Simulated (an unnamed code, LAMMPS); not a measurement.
# Amorphous Si (127 atoms): cost and accuracy of settings

Aim: see how far forces, energy and pressure of amorphous Si (127 atoms) move when the settings change, and what each change costs. A setting counts as converged where the r.m.s. difference of forces stays under 1 % of the r.m.s. force.

Method: Kohn-Sham DFT, PBE, PAW (set soft_2), plane waves, in the unnamed code.

**What experiment says.** Si-Si coordination number quoted from the high-resolution X-ray diffraction study of Laaziri et al (as quoted in “Relationship between diffraction peak, network topology, and amorphous-forming ability in silicon and silica”, 2021, PMC8590056): number of Si about Si 3.9.

### Step 1. Starting point

The cell holds 127 atoms: 127 Si. Cell: a = 13.787 Å, b = 13.787 Å, c = 13.787 Å, α = 90.0°, β = 90.0°, γ = 90.0°. 127 atoms (127 Si) placed at random at 2.26 g/cm³, melted at 2500 K for 20 ps at fixed volume with the modified Tersoff potential (Kumagai, Izumi, Hara and Sakai, Comput. Mater. Sci. 39, 457 (2007)). Quenched from 2500 K to 300 K at 10 K/ps and fixed volume, held 5 ps.

Before any run, some limits are plain. The quench rate of 10 K/ps is orders of magnitude faster than experiment, which tends to freeze in extra defects. The starting topology of bonds comes from the classical model, and needn't be the one that DFT or experiment would give. Only the Γ point is sampled in the main run, in a cell whose shortest periodic width is 14 Å.

### Step 2. Making the structure

A classical potential makes the cell.

This step: classical MD, modified Tersoff potential (Kumagai, Izumi, Hara and Sakai, Comput. Mater. Sci. 39, 457 (2007)) (LAMMPS 22 Jul 2025 - Update 4).

The input, in.lmp:

```
# melt-quench of Si127
units metal
atom_style atomic
boundary p p p
region box block 0 13.7871 0 13.7871 0 13.7871
create_box 1 box
mass 1 28.0850   # Si
create_atoms 1 random 127 607586 NULL overlap 1.97 maxtry 2000
pair_style tersoff/mod
pair_coeff * * Si.tersoff.mod Si
neigh_modify delay 0 every 1 check yes
thermo_style custom step time temp pe press density
thermo_modify norm yes
timestep 0.001
thermo 100
min_style cg
minimize 1e-4 1e-4 200 2000
reset_timestep 0
velocity all create 2500 607587 mom yes dist gaussian
fix lim all nve/limit 0.05
fix lan all langevin 2500 2500 0.1 607588 zero yes
thermo 500
run 1000 post no
unfix lim
unfix lan
thermo 3333
fix md all nvt temp 2500 2500 0.1
run 20000 post no
unfix md
thermo 22000
fix md all nvt temp 2500 300 0.1
run 220000 post no
unfix md
thermo 2500
fix md all nvt temp 300 300 0.1
run 5000 post no
unfix md
write_dump all custom glass.dump id type xs ys zs modify sort id
```

Run with:

```sh
$ lmp -in in.lmp -log none -nocite
```

Numbers of over 12 decimals in the logs are rounded to 6 here.

The log of the run:

```text
LAMMPS (22 Jul 2025 - Update 4)
Created orthogonal box = (0 0 0) to (13.7871 13.7871 13.7871)
Created 127 atoms
   Step          Time           Temp          PotEng         Press         Density
         0   0              0             -2.9520191      63733.004      2.26
        82   0.082          0             -4.1722698     -26982.194      2.26
Minimization stats:
  Stopping criterion = energy tolerance
  Energy initial, next-to-last, final =
     -2.95201914346912  -4.17191155528507  -4.17226978431897
  Force two-norm initial, final = 70.377646 0.90482589
  Iterations, force evaluations = 82 120
   Step          Time           Temp          PotEng         Press         Density
         0   0              2500          -4.1722698     -10387.261      2.26
       500   0.5            2489.0077     -3.7658445     -10180.309      2.26
[... 5 lines left out ...]
      6666   6.666          2561.8851     -3.8291143     -24337.951      2.26
      9999   9.999          2203.8353     -3.8216291     -21022.473      2.26
     13332   13.332         2545.3025     -3.7928313     -19753.688      2.26
     16665   16.665         2433.115      -3.8009263     -3884.0684      2.26
     19998   19.998         2465.5175     -3.7989716     -5904.1543      2.26
[... 1 line left out ...]
   Step          Time           Temp          PotEng         Press         Density
[... 12 lines left out ...]
   Step          Time           Temp          PotEng         Press         Density
    241000   241            360.30767     -4.3631886     -14747.934      2.26
    242500   242.5          283.53564     -4.3596933     -13863.252      2.26
    245000   245            294.4479      -4.360292      -14850.675      2.26
    246000   246            285.43397     -4.3585023     -14650.696      2.26
```

### Step 3. Plane-wave single point

The first run fixes the reference, at a cutoff of 420 eV.

The input, input.yaml:

```yaml
crystal:
  lattice:
    - [13.7871, 0.0, 0.0]
    - [0.0, 13.7871, 0.0]
    - [0.0, 0.0, 13.7871]
  atoms:
    - { symbol: Si, position: [0.315, 0.03086, 0.42704] }
    - { symbol: Si, position: [0.13345, 0.41207, 0.73895] }
    - { symbol: Si, position: [0.61827, 0.65031, 0.69708] }
    - { symbol: Si, position: [0.39799, 0.34713, 0.12447] }
    - { symbol: Si, position: [0.5145, 0.57362, 0.58582] }
    - { symbol: Si, position: [0.9832, 0.64075, 0.71319] }
    - { symbol: Si, position: [0.51322, 0.86828, 0.33341] }
    - { symbol: Si, position: [0.9149, 0.85319, 0.24427] }
    - { symbol: Si, position: [0.39329, 0.9997, 0.93026] }
    - { symbol: Si, position: [0.63027, 0.75676, 0.25354] }
    - { symbol: Si, position: [0.40258, 0.9784, 0.693] }
    - { symbol: Si, position: [0.74968, 0.75272, 0.61357] }
    - { symbol: Si, position: [0.82538, 0.3031, 0.1717] }
    - { symbol: Si, position: [0.98929, 0.4596, 0.98314] }
    - { symbol: Si, position: [0.59068, 0.95415, 0.4638] }
    - { symbol: Si, position: [0.49175, 0.19342, 0.57839] }
    - { symbol: Si, position: [0.07962, 0.30181, 0.62289] }
    - { symbol: Si, position: [0.94658, 0.66902, 0.2145] }
    - { symbol: Si, position: [0.86778, 0.85502, 0.41245] }
    - { symbol: Si, position: [0.1203, 0.06473, 0.79577] }
    - { symbol: Si, position: [0.4307, 0.44542, 0.85343] }
    - { symbol: Si, position: [0.74456, 0.27597, 0.92953] }
    - { symbol: Si, position: [0.27181, 0.45869, 0.09257] }
    - { symbol: Si, position: [0.35381, 0.88393, 0.13778] }
    - { symbol: Si, position: [0.27334, 0.48053, 0.92319] }
    - { symbol: Si, position: [0.8647, 0.13396, 0.23302] }
    - { symbol: Si, position: [0.88098, 0.21892, 0.72905] }
    - { symbol: Si, position: [0.60762, 0.53332, 0.44745] }
    - { symbol: Si, position: [0.85243, 0.09737, 0.49136] }
    - { symbol: Si, position: [0.01733, 0.05966, 0.53746] }
    - { symbol: Si, position: [0.13566, 0.80288, 0.49729] }
    - { symbol: Si, position: [0.21612, 0.89126, 0.23486] }
    [... 89 atom lines left out ...]
    - { symbol: Si, position: [0.35316, 0.6085, 0.34707] }
    - { symbol: Si, position: [0.87388, 0.38175, 0.69516] }
    - { symbol: Si, position: [0.84879, 0.58751, 0.82397] }
    - { symbol: Si, position: [0.04089, 0.12419, 0.9396] }
    - { symbol: Si, position: [0.48856, 0.50239, 0.32829] }
    - { symbol: Si, position: [0.24106, 0.52323, 0.64683] }
kpoints:
  mp_grid: { grid: [1, 1, 1] }
hamiltonian:
  xc: pbe
scf:
  occupations: { method: fermi_dirac, width: 0.05 }
output:
  forces: true
  stress: true
  populations: true
  dos:
    method: { smearing: { sigma: 0.08 } }
    de: 0.1
    projected: { site_lists: { Si: [Si] } }
  eigenvalues: true
  write_density: true
  write_potential: true
  volumetric_format: npy
```

Run with:

```sh
$ dft run input.yaml --threads 4 --pin off --max-ram 8192MiB --backend cpu --events-out ev --progress --plain --runs-dir out
```

The log of the run:

```text
Engine: dft, aarch64-unknown-linux-gnu
Pseudopotentials: kind: paw
Pseudopotential: Si, paw, valence charge 4, recommended cutoff 420 eV (normal), Si.paw
Functional definition: PBE
  parameter kappa = 0.804
  parameter beta = 0.066725
  exchange = pbe_x(kappa = kappa, mu = beta*pi^2/3)
  correlation = pbe_c(beta = beta)
Crystal: 127 atoms, lattice volume = 2620.709 Å³
Basis set: ecut = 420 eV, 51219 PW (Γ), exchange–correlation on 192×192×192 points (8 copies of the dense FFT grid, shifted against one another)
Bands: 381, of which v1, the nominal top of the filled ones, is band 254 counted from 1 (253 counted from 0)
Symmetry: 1 space group operations
Space group: P1 (ITA 1), of the structure as read, at distance tolerance 1.4e-4 Å
k-points: 1
Non-local potential: Si, projectors of the file, l = 0: 2, l = 1: 2, l = 2: 2
PAW form: soft (Blöchl's): semilocal exchange-correlation on the pseudo side does not see the compensation charge
PAW one-centre angular grid: Si, 110 points (default); XC on 64 Gauss nodes
Initial density: superposition of atomic densities (neutral atoms: chi_scale 0, normalization atom), corrected by the library's trained network
Initial wavefunctions: pseudopotential atomic-orbital guess
Functional: x = pbe(κ = 0.804, μ = 0.219515), c = pbe(β = 0.066725)
SCF iter   1: F=—  HF=-80716.327510 eV  |F-HF|=—  |Δ(HF+E_count)|=         —  Δρ=3.16e-3  dr2=8.79e-1  ethr=1.77e-3  ⟨swp⟩=6.0  Hψ=1760  notcnv=0  defer=60
preconditioner: auto → Resta (q_TF=auto, 2.076 Å⁻¹)  ε∞=5.7  [insulator: Δε(μ)=0.134 eV  Ē_g=7.519 eV  σ=0.050 eV  W_gap=0.58  n_scr=388 (ndim 8)  ℏωp=16.3 eV  f_vac=0.000  D(μ)=17.65/eV (n_scr^D=56)  ε∞_Penn≈5.7]
SCF iter   2: F=—  HF=-80716.235861 eV  |F-HF|=—  |Δ(HF+E_count)|=   9.16e-2  Δρ=1.68e-3  dr2=1.69e-1  ethr=1.73e-4  ⟨swp⟩=2.0  Hψ=444  notcnv=0  defer=72
SCF iter   3: F=—  HF=-80716.217257 eV  |F-HF|=—  |Δ(HF+E_count)|=   1.86e-2  Δρ=3.58e-4  dr2=5.47e-3  ethr=3.34e-5  ⟨swp⟩=3.0  Hψ=630  notcnv=0  defer=72
SCF iter   4: F=—  HF=-80716.218546 eV  |F-HF|=—  |Δ(HF+E_count)|=   1.29e-3  Δρ=1.13e-4  dr2=9.33e-4  ethr=1.08e-6  ⟨swp⟩=3.0  Hψ=592  notcnv=0  defer=72
SCF iter   5: F=—  HF=-80716.218828 eV  |F-HF|=—  |Δ(HF+E_count)|=   2.83e-4  Δρ=4.23e-5  dr2=2.09e-4  ethr=1.84e-7  ⟨swp⟩=2.0  Hψ=413  notcnv=0  defer=72
SCF iter   6: F=—  HF=-80716.218855 eV  |F-HF|=—  |Δ(HF+E_count)|=   2.64e-5  Δρ=1.42e-5  dr2=2.11e-5  ethr=4.11e-8  ⟨swp⟩=2.0  Hψ=383  notcnv=0  defer=72
SCF iter   7: F=—  HF=-80716.219497 eV  |F-HF|=—  |Δ(HF+E_count)|=   6.43e-4  Δρ=5.37e-6  dr2=2.98e-6  ethr=4.15e-9  ⟨swp⟩=2.0  Hψ=565  notcnv=0  defer=88
SCF iter   8: F=—  HF=-80716.219499 eV  |F-HF|=—  |Δ(HF+E_count)|=   1.09e-6  Δρ=1.79e-6  dr2=3.72e-7  ethr=5.87e-10  ⟨swp⟩=2.0  Hψ=424  notcnv=0  defer=88
SCF iter   9: F=-80716.219499 eV  HF=-80716.219499 eV  |F-HF|=1.92e-8  |Δ(HF+E_count)|=   1.58e-7  Δρ=6.83e-7  dr2=5.89e-8  ethr=1.97e-11  ⟨swp⟩=19.0  Hψ=3203  notcnv=0
SCF 1 converged in 9 iterations: F = -80716.219499 eV  dr2 = 5.89e-8
  greatest PAW one-centre occupation: 0.662 electrons in one spin orbital (limit 2), on the Si atom at site 36 (counted from 0), in its partial waves of l = 0
SCF converged after 9 iterations
Free energy (F): -80716.219499 eV
Harris-Foulkes:  -80716.219499 eV  (|F-HF|=1.92e-8)
Internal energy: -80716.038010 eV  (E = F + TS)
E sigma→0 (E₀):  -80716.128754 eV
Entropy (-TS):   -0.181489 eV (-1.429 meV/atom)
Fermi energy:    6.177007 eV
--- Per-component energies (eV) ---
  E_band       = 483.556118
  E_kinetic    = 5056.875857
  E_local      = -4002.756588  (includes V_loc(G=0)·N_el)
  E_nonlocal   = 3276.483170
  E_hartree    = 1174.386424
  E_xc         = -6979.345046
  E_vxc        = -5896.772939  (∫ρ·V_xc dr)
  E_paw        = -65106.319154  (= ΣΔE_a)
  E_vpaw       = -299.044804  (= ΣTr[D̂ρ^β])
  E_aug_tail   = 0.000801  (compensation charges beyond the density's cutoff)
  E_ewald      = -14135.363474
  E_smearing   = -0.181489  (= −TS)
  E_closure    = 0.000000  (closes the sum)
  Σ components = -80716.219499   (vs F -80716.219499, Δ=0.00e0)
--- Forces (eV/Å), atoms counted from 1 ---
  atom   1  Si     0.34536674     0.59724140     0.00808439
  atom   2  Si     0.03488904    -0.43173152    -0.21754299
  atom   3  Si     1.39566393    -0.05008556    -0.13860255
  atom   4  Si     0.29436039    -0.03846643    -0.66582511
  atom   5  Si    -0.79306261     0.48755427     0.60693558
  atom   6  Si    -0.28578361     0.71022553     1.28109940
  atom   7  Si     0.68786077    -0.54799034    -0.26473680
  atom   8  Si    -0.67010838    -1.00793333     0.21722774
  atom   9  Si    -0.61842140     0.91014650     0.15344105
  atom  10  Si    -0.29088128     0.94499038    -0.37838274
  atom  11  Si     0.34533708    -1.01667662    -0.29225482
  atom  12  Si    -1.17423029    -0.57181160     0.00283755
  atom  13  Si    -0.50780673    -0.72171372     0.01758506
  atom  14  Si     0.16660852    -0.41548452    -0.27624120
[...]
atom 126  Si    -0.12740370    -0.74974804     0.24413906
  atom 127  Si     0.02014642    -0.17295858     0.49182772
  max |Σ_I F_I| component: 1.39e-5 eV/Å
--- Stress (GPa, compression-positive) ---
       -1.540543       0.805082       1.726006
        0.805082      -0.275301      -0.804674
        1.726006      -0.804674       0.018545
  P = ⅓ Tr σ = -0.5991 GPa (-5.991 kbar)
--- Band table (eV) ---
  k-point 0: bands = ["-6.0651", "-5.5397", "-5.5087", "-5.4435", [... 365 levels ...], "9.7801", "9.8048", "9.8335", "9.8516", "9.9030", "9.9159", "9.9288", "9.9416", "9.9920", "9.9935", "10.0045", "10.0305"]
--- Löwdin populations: 127 sites ---
  site symbol       q [e]
     0     Si      3.9612
     1     Si      3.9161
     2     Si      3.9029
[...]
126     Si      3.9782
  spilling = 0.011190 (of n_electrons = 508.000000)
```

Elapsed: 48 s, on 4 threads of Arm Neoverse V1, shared host; peak memory 2.9 GiB; 3.1 min of CPU time.

Numbers from this run:

* free energy: -80716.2195 eV
* free energy per atom: -635.5608 eV/atom
* SCF cycles: 9
* pressure: -0.5991 GPa
* r.m.s. force component: 0.506 eV/Å
* longest force: 1.905 eV/Å
* Fermi energy: 6.177 eV
* levels partly filled by over 2 per cent: 4
* spilling of the projection: 0.01119

The r.m.s. force component of 0.51 eV/Å and the pressure of -0.60 GPa set the scale for the differences below.

### Step 4. Dispersion D3(BJ)+ATM

Semilocal functionals miss long-range dispersion, so a term for it is added. Such a term doesn't depend on the density, so the levels stay.

This step: Kohn-Sham DFT, PBE+D3(BJ) with three-body term, PAW (set soft_2), plane waves (unnamed code).

input.yaml, the sections that differ from step 3:

```yaml
hamiltonian:
  xc: pbe
  dispersion: d3bjatm
output:
  forces: true
  stress: true
  populations: intrinsic
  dos:
    method: { smearing: { sigma: 0.08 } }
    de: 0.1
    projected: { site_lists: { Si: [Si] } }
  eigenvalues: true
# crystal, kpoints, scf: as in step 3
```

The log of the run:

```text
[...]
Crystal: 127 atoms, lattice volume = 2620.709 Å³
Basis set: ecut = 420 eV, 51219 PW (Γ), exchange–correlation on 192×192×192 points (8 copies of the dense FFT grid, shifted against one another)
Bands: 381, of which v1, the nominal top of the filled ones, is band 254 counted from 1 (253 counted from 0)
Symmetry: 1 space group operations
[...]
k-points: 1
[...]
SCF iter   1: F=—  HF=-80753.322103 eV  |F-HF|=—  |Δ(HF+E_count)|=         —  Δρ=3.16e-3  dr2=8.79e-1  ethr=1.77e-3  ⟨swp⟩=6.0  Hψ=1760  notcnv=0  defer=60
[...]
SCF iter   8: F=—  HF=-80753.214091 eV  |F-HF|=—  |Δ(HF+E_count)|=   1.09e-6  Δρ=1.79e-6  dr2=3.72e-7  ethr=5.87e-10  ⟨swp⟩=2.0  Hψ=424  notcnv=0  defer=88
SCF iter   9: F=-80753.214091 eV  HF=-80753.214091 eV  |F-HF|=1.92e-8  |Δ(HF+E_count)|=   1.58e-7  Δρ=6.83e-7  dr2=5.89e-8  ethr=1.97e-11  ⟨swp⟩=15.0  Hψ=2311  notcnv=0
WARN: dispersion: an atom stands within reach of a switch of its C6 between two reference coordination numbers of its element: through that C6 alone, e_disp changes by 0.025 eV or more while the distances to its neighbours run over a stretch of 0.05 Å that contains this geometry (sites counted from 0 in the run's list of atoms or, [...]
SCF 1 converged in 9 iterations: F = -80753.214091 eV  dr2 = 5.89e-8
[...]
SCF converged after 9 iterations
Free energy (F): -80753.214091 eV
[...]
Internal energy: -80753.032602 eV  (E = F + TS)
E sigma→0 (E₀):  -80753.123346 eV
Entropy (-TS):   -0.181489 eV (-1.429 meV/atom)
Fermi energy:    6.177007 eV
[...]
Σ components = -80753.214091   (vs F -80753.214091, Δ=0.00e0)
--- Forces (eV/Å), atoms counted from 1 ---
  atom   1  Si     0.27417763     0.53476113     0.10388467
  atom   2  Si     0.00417514    -0.43607143    -0.22315498
  atom   3  Si     1.40346700    -0.06934670    -0.06817560
  atom   4  Si     0.29697610    -0.04556494    -0.67064172
[...]
atom 127  Si    -0.02282470    -0.13819685     0.48751329
  max |Σ_I F_I| component: 1.31e-5 eV/Å
--- Stress (GPa, compression-positive) ---
       -3.357916       0.812256       1.689621
        0.812256      -2.038632      -0.831070
        1.689621      -0.831070      -1.796993
  P = ⅓ Tr σ = -2.3978 GPa (-23.978 kbar)
--- Band table (eV) ---
[...]
--- intrinsic populations: 127 sites ---
  site symbol       q [e]
     0     Si      4.0016
     1     Si      3.9605
     2     Si      3.9504
[...]
126     Si      4.0232
  spilling = -0.000000 (of n_electrons = 508.000000)
```

The job ended after 46 s (4 threads; peak memory 2.9 GiB; 3 min of CPU time).

The program notes that the dispersion model switches parameters near this geometry.

Forces differ from the reference by 36 meV/Å r.m.s., 7.1 % of their size; the pressure by -1.8 GPa. The program warns that the dispersion model switches parameters near this geometry, so part of the change in forces and pressure may be an artefact.

### Step 5. Functional LDA

LDA has no gradient correction and tends to overbind.

This step: Kohn-Sham DFT, LDA, PAW (set soft_2), plane waves (unnamed code).

input.yaml, the sections that differ from step 4:

```yaml
hamiltonian:
  xc: lda
output:
  forces: true
  stress: true
  populations: true
  dos:
    method: { smearing: { sigma: 0.1 } }
    de: 0.1
    projected: { site_lists: { Si: [Si] } }
  eigenvalues: true
# crystal, kpoints, scf: as in step 4
```

The log of the run:

```text
[...]
Crystal: 127 atoms, lattice volume = 2620.709 Å³
Basis set: ecut = 420 eV, 51219 PW (Γ)
Bands: 381, of which v1, the nominal top of the filled ones, is band 254 counted from 1 (253 counted from 0)
Symmetry: 1 space group operations
[...]
k-points: 1
[...]
SCF iter   1: F=—  HF=-77266.731573 eV  |F-HF|=—  |Δ(HF+E_count)|=         —  Δρ=4.56e-3  dr2=1.03e0  ethr=1.77e-3  ⟨swp⟩=6.0  Hψ=1760  notcnv=0  defer=63
[...]
SCF iter   8: F=—  HF=-77266.529403 eV  |F-HF|=—  |Δ(HF+E_count)|=   2.31e-8  Δρ=9.17e-7  dr2=1.15e-7  ethr=2.75e-10  ⟨swp⟩=3.0  Hψ=472  notcnv=0  defer=88
SCF iter   9: F=-77266.529403 eV  HF=-77266.529403 eV  |F-HF|=7.74e-9  |Δ(HF+E_count)|=  3.93e-10  Δρ=3.08e-7  dr2=1.21e-8  ethr=1.97e-11  ⟨swp⟩=15.0  Hψ=2151  notcnv=0
SCF 1 converged in 9 iterations: F = -77266.529403 eV  dr2 = 1.21e-8
[...]
SCF converged after 9 iterations
Free energy (F): -77266.529403 eV
[...]
Internal energy: -77266.346848 eV  (E = F + TS)
E sigma→0 (E₀):  -77266.438125 eV
Entropy (-TS):   -0.182555 eV (-1.437 meV/atom)
Fermi energy:    5.958502 eV
[...]
Σ components = -77266.529403   (vs F -77266.529403, Δ=0.00e0)
--- Forces (eV/Å), atoms counted from 1 ---
  atom   1  Si     0.33244146     0.55827676     0.03962496
  atom   2  Si     0.02025974    -0.45155155    -0.23098577
  atom   3  Si     1.32070798    -0.10262482    -0.10703221
  atom   4  Si     0.30313420    -0.06235102    -0.60543473
[...]
atom 127  Si     0.01253734    -0.18118767     0.47594158
  max |Σ_I F_I| component: 6.76e-5 eV/Å
--- Stress (GPa, compression-positive) ---
       -4.730268       0.775683       1.688332
        0.775683      -3.463333      -0.806515
        1.688332      -0.806515      -3.172437
  P = ⅓ Tr σ = -3.7887 GPa (-37.887 kbar)
--- Band table (eV) ---
[...]
--- Löwdin populations: 127 sites ---
  site symbol       q [e]
     0     Si      3.9624
     1     Si      3.9178
     2     Si      3.9049
[...]
126     Si      3.9798
  spilling = 0.010930 (of n_electrons = 508.000000)
```

It took 44 s on 4 threads; peak memory 2.7 GiB; 2.9 min of CPU time.

Forces differ from the reference by 34 meV/Å r.m.s., 6.8 % of their size; the pressure by -3.2 GPa.

(Continued in part 2 of 3.)

[Logs are printed without paths, hosts, clocks, repeated set-up lines and the standing remarks that a program may print on its own settings, such as how far it seeks lower states.]

[Hosts, paths, dates, database ids (printed as entryN), source tags and the programs' standing remarks are cut or masked in the printed files.]
